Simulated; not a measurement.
# Preparing LaVO4 (I4_1/amd) as a host crystal, part 2 of 3

Aim: the runs on the perfect crystal LaVO4 (I4_1/amd) that a defect calculation needs first.

Plane-wave PAW DFT, PBEsol; relaxation of the host's cell and atoms; PAW set soft_1 (the session's first sound run).

So far: The starting structure; Host cell relaxation. The relaxed cell has a = 7.432, c = 6.488 Å (conventional setting).

## Step 3: Dielectric tensors of the host

The response to a uniform electric field gives the electronic dielectric tensor.

This step: plane-wave PAW DFPT, PBEsol; dielectric tensors, Born charges and zone-centre modes of the host; PAW set soft_1.

File eps/input.yaml:

```yaml
crystal:
  lattice:
    - [-3.7161956713, 3.7161956713, 3.2440347951]
    - [3.7161956713, -3.7161956713, 3.2440347951]
    - [3.7161956713, 3.7161956713, -3.2440347951]
  atoms:
    - { symbol: La, position: [0.0, 0.0, 0.0] }
    - { symbol: La, position: [0.75, 0.25, 0.5] }
    - { symbol: V, position: [0.25, 0.75, 0.5] }
    - { symbol: V, position: [0.5, 0.5, 0.0] }
    - { symbol: O, position: [0.5095107543, 0.3320256247, 0.1774851296] }
    - { symbol: O, position: [0.0820256247, 0.404540495, 0.3225148704] }
    - { symbol: O, position: [0.0820256247, 0.7595107543, 0.6774851296] }
    - { symbol: O, position: [0.154540495, 0.3320256247, 0.8225148704] }
    - { symbol: O, position: [0.6679743753, 0.845459505, 0.1774851296] }
    - { symbol: O, position: [0.2404892457, 0.9179743753, 0.3225148704] }
    - { symbol: O, position: [0.595459505, 0.9179743753, 0.6774851296] }
    - { symbol: O, position: [0.6679743753, 0.4904892457, 0.8225148704] }
basis:
  ecutwfc: 420
hamiltonian:
  xc: pbesol
  pseudopotentials: { kind: paw, paw: { folder: soft_1 }, xc_functional: pbe }
kpoints:
  mp_grid: { grid: [5, 5, 5] }
scf:
  occupations: { method: fixed }
  max_iter: 100
phonons:
  method: dfpt
  dielectric: true
  rigid_motions: translations
```

Started as:

```console
$ dft run input.yaml --threads 8 --pin off --max-ram 17899MiB --backend cpu --events-out ev --progress --plain --runs-dir out
```

Numbers of over 12 decimals in the logs are rounded to 6 here.

What it wrote:

```text
[...]
Crystal: 12 atoms, lattice volume = 179.202 Å³
Basis set: ecut = 420 eV, 3539 PW (Γ), exchange–correlation on 96×96×96 points (8 copies of the dense FFT grid, shifted against one another)
Bands: 60, of which v1, the nominal top of the filled ones, is band 48 counted from 1 (47 counted from 0)
Symmetry: 16 space group operations
k-points: 63 of 125 (irreducible under 1 space group operation, time reversal used)
[...]
SCF iter   1: F=—  HF=-22598.422415 eV  |F-HF|=—  |Δ(HF+E_count)|=         —  Δρ=4.90e-2  dr2=6.00e0  ethr=3.10e-3  ⟨swp⟩=3.9  Hψ=11286  notcnv=0  defer=376
[...]
SCF iter  13: F=-22596.848798 eV  HF=-22596.848798 eV  |F-HF|=1.46e-11  |Δ(HF+E_count)|=  2.66e-10  Δρ=8.26e-8  dr2=1.57e-11  ethr=1.00e-12  ⟨swp⟩=25.5  Hψ=31836  notcnv=0
SCF 1 converged in 13 iterations: F = -22596.848798 eV  dr2 = 1.57e-11
[...]
NSCF: frozen V_eff on 9 k-points
DFPT response loops at Γ: preconditioner auto → Resta (q_TF=auto, 2.459 Å⁻¹)  ε∞=4.4 (no band partly filled); β = 1.00, the filter's whole step (`scf.mixing.beta` (0.50) is not read by the response loops at its default; [...]
SCF converged after 13 iterations
Free energy (F): -22596.848798 eV
[...]
Internal energy: -22596.848798 eV  (E = F + TS)
E sigma→0 (E₀):  -22596.848798 eV
Fermi energy:    5.883266 eV
[...]
--- Band table (eV; the first three rows and the last of 63) ---
[...]
[... further k-points left out ...]
--- Phonons (Γ-DFPT): 7 representative perturbations + reference, on 63 of 125 k-points (Σ response iterations 28) ---
  k mesh reduced under 1 symmetry operation, with k and −k counted as one. Each operation leaves every solved perturbation unchanged. A smaller set is not considered because the run solves the response to a homogeneous field
  ASR residual: 4.078e-5 → 0.000e0 eV/Å²; symmetrization residual: 2.395e-5 eV/Å²
  ASR residual per site (eV/Å²): 2.18e-5 2.18e-5 8.36e-6 8.36e-6 4.08e-5 4.08e-5 4.08e-5 4.08e-5 4.08e-5 4.08e-5 4.08e-5 4.08e-5
  Γ frequencies (cm⁻¹): 0.00 0.00 0.00 82.31 110.66 110.66 120.04 146.95 149.23 149.23 155.10 155.10 216.07 221.17 221.17 228.07 246.22 246.22 260.26 292.66 292.66 319.24 354.89 354.89 366.66 429.22 437.30 450.12 764.96 764.96 785.59 786.28 797.81 797.81 [...]
  ε∞ (high-frequency dielectric tensor):
        3.925890     0.000000     0.000000
        0.000000     3.925890     0.000000
       -0.000000     0.000000     4.891556
  ε⁰ (static dielectric tensor: ions relaxed, cell fixed):
       10.922131    -0.000000     0.000000
       -0.000000    10.922131     0.000000
        0.000000     0.000000    15.615236
  ε⁰ − ε∞ (ionic part):
        6.996242    -0.000000     0.000000
       -0.000000     6.996242     0.000000
        0.000000     0.000000    10.723680
  softest optical mode at Γ: 82.31 cm⁻¹; the repairs (sum rule, projections) moved no ω² at Γ by more than (3.96 cm⁻¹)²
  Born effective charges Z* (e; rows j = field, columns β = displacement):
    site 0:
         4.35068   -0.00000    0.00000
         0.00000    4.35068   -0.00000
        -0.00000   -0.00000    5.35525
    site 1:
         4.35068   -0.00000   -0.00000
         0.00000    4.35068   -0.00000
         0.00000   -0.00000    5.35525
    site 2:
         3.23152    0.00000    0.00000
         0.00000    3.23152   -0.00000
         0.00000   -0.00000    4.83018
    site 3:
         3.23152   -0.00000   -0.00000
         0.00000    3.23152   -0.00000
        -0.00000   -0.00000    4.83018
    site 4:
        -0.70010    0.00000   -0.00000
         0.00000   -3.09100    1.16218
        -0.00000    1.23160   -2.54636
    site 5:
        -3.09100   -0.00000   -1.16218
        -0.00000   -0.70010   -0.00000
        -1.23160   -0.00000   -2.54636
    site 6:
        -3.09100   -0.00000    1.16218
         0.00000   -0.70010    0.00000
         1.23160   -0.00000   -2.54636
    site 7:
        -0.70010   -0.00000   -0.00000
        -0.00000   -3.09100   -1.16218
        -0.00000   -1.23160   -2.54636
    site 8:
        -3.09100   -0.00000   -1.16218
         0.00000   -0.70010   -0.00000
        -1.23160   -0.00000   -2.54636
    site 9:
        -0.70010   -0.00000    0.00000
        -0.00000   -3.09100    1.16218
         0.00000    1.23160   -2.54636
    site 10:
        -0.70010    0.00000    0.00000
[...]
site 11:
[...]
Z* charge neutrality: 1.089e-5 e pre-enforcement
  k-mesh period / interband length: 32.4 Å / 1.25 Å = 26.01 at k = (0.0000, 0.0000, 0.4000), direct gap 3.844 eV — 14 or more, which is no proof of convergence
  optical modes at Γ without the LO–TO term, one row a degenerate level:
      ω (cm⁻¹)  modes    IR ((D/Å)²/amu)
[...]
optical modes at Γ + LO–TO along q̂ = [1.0000, 0.0000, 0.0000]:
      ω (cm⁻¹)  modes    IR ((D/Å)²/amu)
[...]
optical modes at Γ + LO–TO along q̂ = [0.0000, 1.0000, 0.0000]:
      ω (cm⁻¹)  modes    IR ((D/Å)²/amu)
[...]
optical modes at Γ + LO–TO along q̂ = [0.0000, 0.0000, 1.0000]:
      ω (cm⁻¹)  modes    IR ((D/Å)²/amu)
[...]
325.13      1            15.8622
        354.89      2             0.0000
        366.66      1             0.0000
        433.45      1             1.6609
        437.30      1             0.0000
        450.12      1             0.0000
        764.96      2           134.4468
        785.59      1             0.0000
        797.81      2             0.0000
        860.57      1             0.0000
        868.19      1             0.0000
        924.52      1           105.4336
```

Elapsed: 2.5 min, on 8 threads of AMD EPYC 7B13 (Zen 3), shared host; peak memory 3.6 GiB; 19 min of CPU time.

Electronic dielectric tensor:

```
3.93 0.00 0.00
0.00 3.93 0.00
0.00 0.00 4.89
```

Static dielectric tensor:

```
10.92  0.00  0.00
 0.00 10.92  0.00
 0.00  0.00 15.62
```

The principal values of the electronic dielectric tensor are 3.93, 3.93 and 4.89. The principal values of the static dielectric tensor are 10.92, 10.92 and 15.62.

## Step 4: Defect free supercell relaxed in its symmetry

This cell, the one that will hold the defects, is built from the relaxed host. Its coarser k-points can move the atoms a little, so it is relaxed from the symmetric sites, as the reference for the test of stability.

This step: plane-wave PAW DFT, PBEsol; relaxation of the defect-free supercell in its symmetry; PAW set soft_1.

System of this step: LaVO4 (I4_1/amd). The cell holds 48 atoms: 8 La, 8 V and 32 O. Its edges and angles: a = 9.866 Å, b = 9.866 Å, c = 10.511 Å, α = 57.8°, β = 57.8°, γ = 64.4°.

File pristine.symmetric/input.yaml:

```yaml
crystal:
  lattice:
    - [0.0, 7.4323913426, 6.4880695901]
    - [7.4323913426, 0.0, 6.4880695901]
    - [7.4323913426, 7.4323913426, 0.0]
  atoms:
    - { symbol: La, position: [0.0, 0.0, 0.0] }
    - { symbol: La, position: [0.25, 0.25, 0.25] }
    - { symbol: La, position: [0.5, 0.5, 0.5] }
    - { symbol: La, position: [0.75, 0.75, 0.75] }
    - { symbol: La, position: [0.125, 0.625, 0.875] }
    - { symbol: La, position: [0.375, 0.875, 0.125] }
    - { symbol: La, position: [0.625, 0.125, 0.375] }
    - { symbol: La, position: [0.875, 0.375, 0.625] }
    - { symbol: V, position: [0.125, 0.625, 0.375] }
    - { symbol: V, position: [0.375, 0.875, 0.625] }
    - { symbol: V, position: [0.625, 0.125, 0.875] }
    - { symbol: V, position: [0.875, 0.375, 0.125] }
    - { symbol: V, position: [0.0, 0.0, 0.5] }
    - { symbol: V, position: [0.25, 0.25, 0.75] }
    - { symbol: V, position: [0.5, 0.5, 0.0] }
    - { symbol: V, position: [0.75, 0.75, 0.25] }
    - { symbol: O, position: [0.0047553771, 0.8272702475, 0.6727297525] }
    - { symbol: O, position: [0.2547553771, 0.0772702475, 0.9227297525] }
    - { symbol: O, position: [0.5047553771, 0.3272702475, 0.1727297525] }
    - { symbol: O, position: [0.7547553771, 0.5772702475, 0.4227297525] }
    - { symbol: O, position: [0.1297553771, 0.4522702475, 0.3702446229] }
    - { symbol: O, position: [0.3797553771, 0.7022702475, 0.6202446229] }
    - { symbol: O, position: [0.6297553771, 0.9522702475, 0.8702446229] }
    - { symbol: O, position: [0.8797553771, 0.2022702475, 0.1202446229] }
    - { symbol: O, position: [0.2022702475, 0.8797553771, 0.7977297525] }
    - { symbol: O, position: [0.4522702475, 0.1297553771, 0.0477297525] }
    - { symbol: O, position: [0.7022702475, 0.3797553771, 0.2977297525] }
    - { symbol: O, position: [0.9522702475, 0.6297553771, 0.5477297525] }
    - { symbol: O, position: [0.0772702475, 0.2547553771, 0.7452446229] }
    - { symbol: O, position: [0.3272702475, 0.5047553771, 0.9952446229] }
    - { symbol: O, position: [0.5772702475, 0.7547553771, 0.2452446229] }
    - { symbol: O, position: [0.8272702475, 0.0047553771, 0.4952446229] }
    - { symbol: O, position: [0.2452446229, 0.4227297525, 0.7547553771] }
    - { symbol: O, position: [0.4952446229, 0.6727297525, 0.0047553771] }
    - { symbol: O, position: [0.7452446229, 0.9227297525, 0.2547553771] }
    - { symbol: O, position: [0.9952446229, 0.1727297525, 0.5047553771] }
    - { symbol: O, position: [0.1202446229, 0.7977297525, 0.2022702475] }
    - { symbol: O, position: [0.3702446229, 0.0477297525, 0.4522702475] }
    - { symbol: O, position: [0.6202446229, 0.2977297525, 0.7022702475] }
    - { symbol: O, position: [0.8702446229, 0.5477297525, 0.9522702475] }
    - { symbol: O, position: [0.0477297525, 0.3702446229, 0.1297553771] }
    - { symbol: O, position: [0.2977297525, 0.6202446229, 0.3797553771] }
    - { symbol: O, position: [0.5477297525, 0.8702446229, 0.6297553771] }
    - { symbol: O, position: [0.7977297525, 0.1202446229, 0.8797553771] }
    - { symbol: O, position: [0.1727297525, 0.9952446229, 0.3272702475] }
    - { symbol: O, position: [0.4227297525, 0.2452446229, 0.5772702475] }
    - { symbol: O, position: [0.6727297525, 0.4952446229, 0.8272702475] }
    - { symbol: O, position: [0.9227297525, 0.7452446229, 0.0772702475] }
basis:
  ecutwfc: 420
  xc_grid: 2
hamiltonian:
  xc: pbesol
  pseudopotentials: { kind: paw, paw: { folder: soft_1 }, xc_functional: pbe }
kpoints:
  mp_grid: { grid: [1, 1, 1] }
scf:
  occupations: { method: fermi_dirac, width: 0.01 }
  max_iter: 100
  lower_state_search: "off"
output:
  forces: true
relax:
  f_tol: 0.015
  max_steps: 60
  escape_saddle: false
checkpoint:
  write: "../pristine.symmetric.run"
  compress: false
  write_wavefunctions: false
  write_every: 100000
```

What it wrote:

```text
[...]
Crystal: 48 atoms, lattice volume = 716.808 Å³
Basis set: ecut = 420 eV, 14021 PW (Γ), exchange–correlation on 144×144×144 points (8 copies of the dense FFT grid, shifted against one another)
Bands: 240, of which v1, the nominal top of the filled ones, is band 192 counted from 1 (191 counted from 0)
Symmetry: 64 space group operations
[...]
k-points: 1
[...]
SCF iter   1: F=—  HF=-90393.817916 eV  |F-HF|=—  |Δ(HF+E_count)|=         —  Δρ=4.92e-2  dr2=2.41e1  ethr=3.10e-3  ⟨swp⟩=6.0  Hψ=819  notcnv=0
[...]
SCF iter   9: F=-90387.492532 eV  HF=-90387.492532 eV  |F-HF|=3.65e-7  |Δ(HF+E_count)|=   6.09e-6  Δρ=6.17e-6  dr2=3.55e-7  ethr=1.46e-9  ⟨swp⟩=4.0  Hψ=632  notcnv=0
SCF 1 converged in 9 iterations: F = -90387.492532 eV  dr2 = 3.55e-7
[...]
relax step   1: F+E_penalty+E_count = -90387.49253195 eV  Δ(F+E_penalty+E_count) = +0.000e0 eV  max|allowed force component| = 1.635e-2 eV/Å  Δτ_max = 0.0000 Å  (9 SCF iters, dr2 threshold 5.63e-6 eV, accepted)
[...]
SCF iter   5: F=-90387.493295 eV  HF=-90387.493295 eV  |F-HF|=1.17e-8  |Δ(HF+E_count)|=   1.21e-7  Δρ=2.17e-6  dr2=4.41e-8  ethr=2.60e-11  ⟨swp⟩=4.0  Hψ=787  notcnv=0
SCF 2 converged in 5 iterations: F = -90387.493295 eV  dr2 = 4.41e-8
relax step   2: F+E_penalty+E_count = -90387.49329487 eV  Δ(F+E_penalty+E_count) = -7.629e-4 eV  max|allowed force component| = 6.078e-3 eV/Å  Δτ_max = 0.0018 Å  (5 SCF iters, accepted)
SCF converged after 5 iterations
Free energy (F): -90387.493295 eV
[...]
Internal energy: -90387.493295 eV  (E = F + TS)
E sigma→0 (E₀):  -90387.493295 eV
Fermi energy:    7.396698 eV
[...]
--- Forces (eV/Å), atoms counted from 1 ---
  atom   1  La    -0.00000000     0.00000000    -0.00000000
  atom   2  La    -0.00000000     0.00000000    -0.00000000
  atom   3  La    -0.00000000     0.00000000    -0.00000000
  atom   4  La    -0.00000000     0.00000000     0.00000000
  atom   5  La    -0.00000000     0.00000000    -0.00000000
  atom   6  La    -0.00000000     0.00000000    -0.00000000
  atom   7  La    -0.00000000     0.00000000    -0.00000000
  atom   8  La    -0.00000000     0.00000000     0.00000000
  atom   9  V      0.00000000    -0.00000000     0.00000000
  atom  10  V      0.00000000    -0.00000000     0.00000000
  atom  11  V      0.00000000     0.00000000     0.00000000
  atom  12  V      0.00000000    -0.00000000     0.00000000
  atom  13  V      0.00000000     0.00000000    -0.00000000
  atom  14  V      0.00000000    -0.00000000    -0.00000000
  atom  15  V      0.00000000    -0.00000000    -0.00000000
  atom  16  V     -0.00000000     0.00000000    -0.00000000
  atom  17  O      0.00000000    -0.00273569    -0.00607798
  atom  18  O      0.00000000    -0.00273569    -0.00607798
  atom  19  O      0.00000000    -0.00273569    -0.00607798
  atom  20  O      0.00000000    -0.00273569    -0.00607798
  atom  21  O      0.00273569     0.00000000    -0.00607798
  atom  22  O      0.00273569     0.00000000    -0.00607798
  atom  23  O      0.00273569     0.00000000    -0.00607798
  atom  24  O      0.00273569    -0.00000000    -0.00607798
  atom  25  O     -0.00273569     0.00000000    -0.00607798
  atom  26  O     -0.00273569     0.00000000    -0.00607798
  atom  27  O     -0.00273569    -0.00000000    -0.00607798
  atom  28  O     -0.00273569    -0.00000000    -0.00607798
  atom  29  O      0.00000000     0.00273569    -0.00607798
  atom  30  O      0.00000000     0.00273569    -0.00607798
  atom  31  O      0.00000000     0.00273569    -0.00607798
  atom  32  O      0.00000000     0.00273569    -0.00607798
  atom  33  O     -0.00273569     0.00000000     0.00607798
  atom  34  O     -0.00273569     0.00000000     0.00607798
  atom  35  O     -0.00273569    -0.00000000     0.00607798
  atom  36  O     -0.00273569     0.00000000     0.00607798
  atom  37  O      0.00000000     0.00273569     0.00607798
  atom  38  O      0.00000000     0.00273569     0.00607798
  atom  39  O      0.00000000     0.00273569     0.00607798
  atom  40  O      0.00000000     0.00273569     0.00607798
  atom  41  O      0.00000000    -0.00273569     0.00607798
  atom  42  O      0.00000000    -0.00273569     0.00607798
  atom  43  O      0.00000000    -0.00273569     0.00607798
  atom  44  O      0.00000000    -0.00273569     0.00607798
  atom  45  O      0.00273569     0.00000000     0.00607798
  atom  46  O      0.00273569     0.00000000     0.00607798
  atom  47  O      0.00273569     0.00000000     0.00607798
  atom  48  O      0.00273569     0.00000000     0.00607798
  max |Σ_I F_I| component: 3.04e-17 eV/Å
--- Relaxed structure (2 steps of the walk, 2 accepted, 0 SCFs on fresh bases) ---
  F+E_penalty+E_count = -90387.49329487 eV   max|allowed force component| = 6.078e-3 eV/Å
  atoms:
    - { symbol: La, position: [0, 0, 0] }
    - { symbol: La, position: [0.25, 0.25, 0.25] }
    - { symbol: La, position: [0.5, 0.5, 0.5] }
    - { symbol: La, position: [0.75, 0.75, 0.750000] }
    - { symbol: La, position: [0.125000, 0.625, 0.875] }
    - { symbol: La, position: [0.375000, 0.875000, 0.125000] }
    - { symbol: La, position: [0.625, 0.125000, 0.375000] }
    - { symbol: La, position: [0.875000, 0.375000, 0.625000] }
    - { symbol: V, position: [0.125000, 0.625, 0.375000] }
    - { symbol: V, position: [0.375000, 0.875000, 0.625000] }
    - { symbol: V, position: [0.625, 0.125000, 0.875] }
    - { symbol: V, position: [0.875000, 0.375000, 0.125000] }
    - { symbol: V, position: [0, 0, 0.5] }
    - { symbol: V, position: [0.25, 0.25, 0.75] }
    - { symbol: V, position: [0.5, 0.5, 0.0] }
    - { symbol: V, position: [0.75, 0.75, 0.25] }
    - { symbol: O, position: [0.004576, 0.827237, 0.672763] }
    - { symbol: O, position: [0.254576, 0.077237, 0.922763] }
    - { symbol: O, position: [0.504576, 0.327237, 0.172763] }
    - { symbol: O, position: [0.754576, 0.577237, 0.422763] }
    - { symbol: O, position: [0.129576, 0.452237, 0.370424] }
    - { symbol: O, position: [0.379576, 0.702237, 0.620424] }
    - { symbol: O, position: [0.629576, 0.952237, 0.870424] }
    - { symbol: O, position: [0.879576, 0.202237, 0.120424] }
    - { symbol: O, position: [0.202237, 0.879576, 0.797763] }
    - { symbol: O, position: [0.452237, 0.129576, 0.047763] }
    - { symbol: O, position: [0.702237, 0.379576, 0.297763] }
    - { symbol: O, position: [0.952237, 0.629576, 0.547763] }
    - { symbol: O, position: [0.077237, 0.254576, 0.745424] }
    - { symbol: O, position: [0.327237, 0.504576, 0.995424] }
    - { symbol: O, position: [0.577237, 0.754576, 0.245424] }
    - { symbol: O, position: [0.827237, 0.004576, 0.495424] }
    - { symbol: O, position: [0.245424, 0.422763, 0.754576] }
    - { symbol: O, position: [0.495424, 0.672763, 0.004576] }
    - { symbol: O, position: [0.745424, 0.922763, 0.254576] }
    - { symbol: O, position: [0.995424, 0.172763, 0.504576] }
    - { symbol: O, position: [0.120424, 0.797763, 0.202237] }
    - { symbol: O, position: [0.370424, 0.047763, 0.452237] }
    - { symbol: O, position: [0.620424, 0.297763, 0.702237] }
    - { symbol: O, position: [0.870424, 0.547763, 0.952237] }
    - { symbol: O, position: [0.047763, 0.370424, 0.129576] }
    - { symbol: O, position: [0.297763, 0.620424, 0.379576] }
    - { symbol: O, position: [0.547763, 0.870424, 0.629576] }
    - { symbol: O, position: [0.797763, 0.120424, 0.879576] }
    - { symbol: O, position: [0.172763, 0.995424, 0.327237] }
    - { symbol: O, position: [0.422763, 0.245424, 0.577237] }
    - { symbol: O, position: [0.672763, 0.495424, 0.827237] }
    - { symbol: O, position: [0.922763, 0.745424, 0.077237] }
```

Run time: 4.1 s. Hardware: 8 threads; peak memory 1.1 GiB; 26 s of CPU time.

No atom moved by 0.005 Å in the relaxation.

[end of part 2 of 3]

[Logs are printed without paths, hosts, clocks, repeated set-up lines and the standing remarks that a program may print on its own settings, such as how far it seeks lower states.]

[Hosts, paths, dates, database ids (printed as entryN), source tags and the programs' standing remarks are cut or masked in the printed files.]

[Runs of the host that timed out are not shown.]

[For some hosts the program warned that the k-mesh of the response run may be too coarse for force constants and the static dielectric constant; such warnings are not always shown.]
